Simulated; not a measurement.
# Optical spectrum of AsSe (model structure), level by level, part 2 of 2

Settings are changed, step by step, from a base run on AsSe (model structure). The cell was made here by substitution or stacking, whether or not such a phase is known.

DFT, PBE, plane-wave PAW, default files, scalar-relativistic, independent-particle optical response without local fields.

So far. Step 4 (Open boundary along the normal): The strongest peak stays at 2.11 eV, at 2.4 times the base run's time. Step 5 (Settings drawn wide): The strongest peak stays at 2.11 eV, at about the same cost.

### Step 7. Functional LDA

Another local or semilocal functional on the same cell shows how much of the result is the choice of functional.

This step: DFT, LDA, plane-wave PAW, default files, scalar-relativistic, independent-particle optical response without local fields.

input.yaml reads:

```yaml
crystal:
  lattice:
    - [4.1542321421, -0.0841777735, 0.0]
    - [0.1219172432, 4.1532958929, 0.0]
    - [0.0, 0.0, 17.61]
  atoms:
    - { symbol: Se, position: [1.0310687823, 1.0310687823, 0.425757207] }
    - { symbol: Se, position: [0.4134891277, 0.4134891277, 0.574242793] }
    - { symbol: As, position: [-0.0537405327, -0.0537405327, 0.5574127664] }
    - { symbol: As, position: [0.4982984427, 0.4982984427, 0.4425872336] }
kpoints:
  mp_grid: { grid: [9, 9, 1] }
scf:
  occupations: { method: fermi_dirac, width: 0.1 }
hamiltonian:
  xc: lda
  pseudopotentials: { kind: paw }
output:
  optics:
    e_range: [0, 20]
    de: 0.05
    sigma: 0.05
    drude_damping: 0.1
    nscf_kmesh: { grid: [16, 16, 1] }
    bands: { spectra_wanted_up_to: 20 }
```

On the command line:

```bash
dft run input.yaml --threads 4 --pin off --max-ram 8192MiB --backend cpu --events-out ev --progress --plain --runs-dir out
```

Numbers of over 12 decimals in the logs are rounded to 6 here.

The program printed:

```text
[...]
Crystal: 4 atoms, lattice volume = 304.019 Å³
Basis set: ecut = 420 eV, 5911 PW (Γ)
Bands: 38, of which v1, the nominal top of the filled ones, is band 31 counted from 1 (30 counted from 0)
[...]
k-points: 25 of 81
[...]
SCF 1 converged in 9 iterations: F = -20312.898702 eV  dr2 = 6.95e-12
[...]
SCF converged after 9 iterations
Free energy (F): -20312.898702 eV
[...]
Fermi energy:    0.191153 eV
[...]
(head of the table of spectra)
# intraband_term = drude
# n_periodic_directions = 2
[...]
# eps1_interband_at_0_completed(xx yy zz) = 64.241558 65.607192 4.003835
# k_sum = mesh_cells
# eps2_relative_error = 0.0058
# drude_weight_relative_error = 0.0061
# eps1_interband_at_0_relative_error = 0.0066
# f_sum_interband_n_eff(xx yy zz) = 19.398169 19.280526 24.596729
# f_sum_interband_n_eff_momentum_only(xx yy zz) = 18.187279 18.049970 24.022430
# fermi_ev = 0.217722
# fermi_mp_grid = 16 16 1
# fermi_mp_shift = 0 0 0
# occupation_method = fermi_dirac
# smearing_width_ev = 1e-1
# drude_damping_ev = 1e-1
[...]
# drude_plasma_energy_ev(xx yy zz) = 4.786914 4.841884 0.000000
# f_sum_intraband_n_eff(xx yy zz) = 5.052403 5.169106 0.000000
# f_sum_n_eff(xx yy zz) = 24.450572 24.449633 24.596729 of n_electrons = 62.000000
```

Run time: 2.9 min. Hardware: 4 threads of Arm Neoverse V2, shared host; peak memory 3 GiB; 9.8 min of CPU time.

Numbers from this step:

```
strongest absorbance peak                           : 2.044 eV
peak absorbance                                     : 16.77 %
spectra valid up to                                 : 30.22 eV
program's estimate of the k-sum error in Im epsilon : 0.58 %
electrons in the f-sum                              : 24.45
```

The absorbance of the free sheet, E ∥ x has structure finer than the step of the table below, so its rows give means over 0.5 eV, whole bins alone (the curve runs from 0.3 to 20 eV). Peaks (eV: height): base run 0.70: 13.1, 2.10: 17.1, 2.50: 14.9, 5.00: 5.12, 8.50: 10.5, 8.95: 13.9; functional LDA 0.70: 13.4, 2.05: 16.7, 2.45: 14.6, 4.95: 5.23, 8.40: 11.1, 8.90: 13.9, 10.35: 8.09.

The runs together, line E ∥ x. The absorbance of the free sheet, E ∥ x by photon energy; means over each step:

| photon energy (eV) | base run (%) | functional LDA (%) |
| --- | --- | --- |
| 1.0 | 7.35 | 7.47 |
| 1.5 | 3.28 | 3.35 |
| 2.0 | 8.45 | 9.63 |
| 2.5 | 11.2 | 10.8 |
| 3.0 | 6.13 | 5.82 |
| 3.5 | 3.84 | 3.72 |
| 4.0 | 3.24 | 3.22 |
| 4.5 | 3.59 | 3.60 |
| 5.0 | 3.83 | 3.75 |
| 5.5 | 3.09 | 3.09 |
| 6.0 | 2.98 | 2.96 |
| 6.5 | 2.85 | 2.95 |
| 7.0 | 2.88 | 2.68 |
| 7.5 | 4.18 | 4.48 |
| 8.0 | 8.37 | 8.72 |
| 8.5 | 9.02 | 8.96 |
| 9.0 | 10.4 | 10.6 |
| 9.5 | 7.81 | 7.66 |
| 10.0 | 7.11 | 6.61 |
| 10.5 | 6.84 | 6.79 |
| 11.0 | 5.40 | 5.21 |
| 11.5 | 5.13 | 4.89 |
| 12.0 | 4.79 | 4.83 |
| 12.5 | 4.57 | 4.45 |
| 13.0 | 4.29 | 4.29 |
| 13.5 | 3.55 | 3.54 |
| 14.0 | 3.61 | 3.56 |
| 14.5 | 3.01 | 3.02 |
| 15.0 | 3.18 | 3.14 |
| 15.5 | 3.22 | 3.24 |
| 16.0 | 3.08 | 3.08 |
| 16.5 | 2.58 | 2.64 |
| 17.0 | 2.68 | 2.63 |
| 17.5 | 2.06 | 2.04 |
| 18.0 | 1.94 | 1.93 |
| 18.5 | 1.74 | 1.76 |
| 19.0 | 1.81 | 1.78 |
| 19.5 | 1.52 | 1.57 |

The strongest peak goes from 2.11 to 2.04 eV, at about the same cost.

### Step 8. Functional PBEsol

Against step 3, at the same geometry, the functional changes.

This step: DFT, PBEsol, plane-wave PAW, default files, scalar-relativistic, independent-particle optical response without local fields.

Edit input.yaml of step 7 so:

```diff
@@ -15,3 +15,3 @@
 hamiltonian:
-  xc: lda
+  xc: pbesol
   pseudopotentials: { kind: paw }
```

Total energies of two functionals don't compare.

The program printed:

```text
[...]
Crystal: 4 atoms, lattice volume = 304.019 Å³
Basis set: ecut = 420 eV, 5911 PW (Γ)
Bands: 38, of which v1, the nominal top of the filled ones, is band 31 counted from 1 (30 counted from 0)
[...]
k-points: 25 of 81
[...]
SCF 1 converged in 9 iterations: F = -20473.712684 eV  dr2 = 6.88e-12
[...]
SCF converged after 9 iterations
Free energy (F): -20473.712684 eV
[...]
Fermi energy:    0.398713 eV
[...]
(head of the table of spectra)
# intraband_term = drude
# n_periodic_directions = 2
[...]
# eps1_interband_at_0_completed(xx yy zz) = 65.796300 66.972433 3.964167
# k_sum = mesh_cells
# eps2_relative_error = 0.0060
# drude_weight_relative_error = 0.0060
# eps1_interband_at_0_relative_error = 0.0075
# f_sum_interband_n_eff(xx yy zz) = 19.296920 19.180817 24.598408
# f_sum_interband_n_eff_momentum_only(xx yy zz) = 18.084794 17.949360 24.012197
# fermi_ev = 0.427201
# fermi_mp_grid = 16 16 1
# fermi_mp_shift = 0 0 0
# occupation_method = fermi_dirac
# smearing_width_ev = 1e-1
# drude_damping_ev = 1e-1
[...]
# drude_plasma_energy_ev(xx yy zz) = 4.832928 4.886662 0.000000
# f_sum_intraband_n_eff(xx yy zz) = 5.150000 5.265155 0.000000
# f_sum_n_eff(xx yy zz) = 24.446920 24.445973 24.598408 of n_electrons = 62.000000
```

The job ended after 3 min (4 threads; peak memory 3 GiB).

This step gave:

* strongest absorbance peak: 2.091 eV
* peak absorbance: 17.53 %
* spectra valid up to: 30.05 eV
* program's estimate of the k-sum error in Im epsilon: 0.6 %

The absorbance of the free sheet, E ∥ x has structure finer than the step of the table below, so its rows give means over 1 eV, whole bins alone (the curve runs from 0.3 to 20 eV). Peaks (eV: height): base run 0.7: 13.1, 2.1: 17.1, 2.5: 14.9, 5.0: 5.12, 8.5: 10.5, 8.9: 13.9; functional PBEsol 0.7: 13.0, 2.1: 17.5, 2.5: 14.5, 5.0: 5.23, 8.4: 10.4, 8.9: 13.7.

The runs together, line E ∥ x. The absorbance of the free sheet, E ∥ x by photon energy; means over each step:

| photon energy (eV) | base run (%) | functional PBEsol (%) |
| --- | --- | --- |
| 1 | 7.61 | 7.62 |
| 2 | 7.92 | 8.18 |
| 3 | 6.69 | 6.56 |
| 4 | 3.42 | 3.42 |
| 5 | 3.55 | 3.59 |
| 6 | 2.99 | 3.06 |
| 7 | 3.09 | 3.35 |
| 8 | 7.76 | 8.07 |
| 9 | 9.46 | 9.34 |
| 10 | 7.17 | 7.03 |
| 11 | 5.55 | 5.39 |
| 12 | 4.79 | 4.67 |
| 13 | 4.23 | 4.14 |
| 14 | 3.38 | 3.32 |
| 15 | 3.18 | 3.11 |
| 16 | 2.99 | 2.96 |
| 17 | 2.48 | 2.44 |
| 18 | 1.93 | 1.89 |
| 19 | 1.75 | 1.72 |

The strongest peak goes from 2.11 to 2.09 eV, at about the same cost.

### Step 9. Cost and result

Missteps, static runs and runs along another axis are left out of this table.

Times are for 4 threads of Arm Neoverse V2, shared host. The runs compared:

```csv
no.,run,strongest absorbance peak (eV),time,memory (GiB)
1,spectrum,2.108,2.9 min,3.0
2,open boundary along the normal,2.108,6.9 min,5.4
3,settings drawn wide,2.108,2.9 min,3.0
4,functional LDA,2.044,2.9 min,3.0
5,functional PBEsol,2.091,3 min,3.0
```

### Step 10. Outcome

| Item | Value |
| --- | --- |
| strongest absorbance peak | 2.11 eV |
| peak absorbance | 17.2 % |

In words: In the base run the highest peak of the absorbance, the carriers’ rise at the lowest energies apart, is 17.2 % of normally incident light, at 2.11 eV (E ∥ x, up to 20 eV). The carriers' damping of 0.1 eV is typed, not computed; it shapes the response at the lowest energies. In the base run the cell is 17.6 Å high, and the in-plane polarisability is (ε − 1) times that height over 4π; a run in another cell uses its own height. The Fermi-Dirac width of 0.1 eV acts as an electron temperature of 1200 K in the carriers' term.

[Logs are printed without paths, hosts, clocks, repeated set-up lines and the standing remarks that a program may print on its own settings, such as how far it seeks lower states.]

[Hosts, paths, dates, database ids (printed as entryN), source tags and the programs' standing remarks are cut or masked in the printed files.]
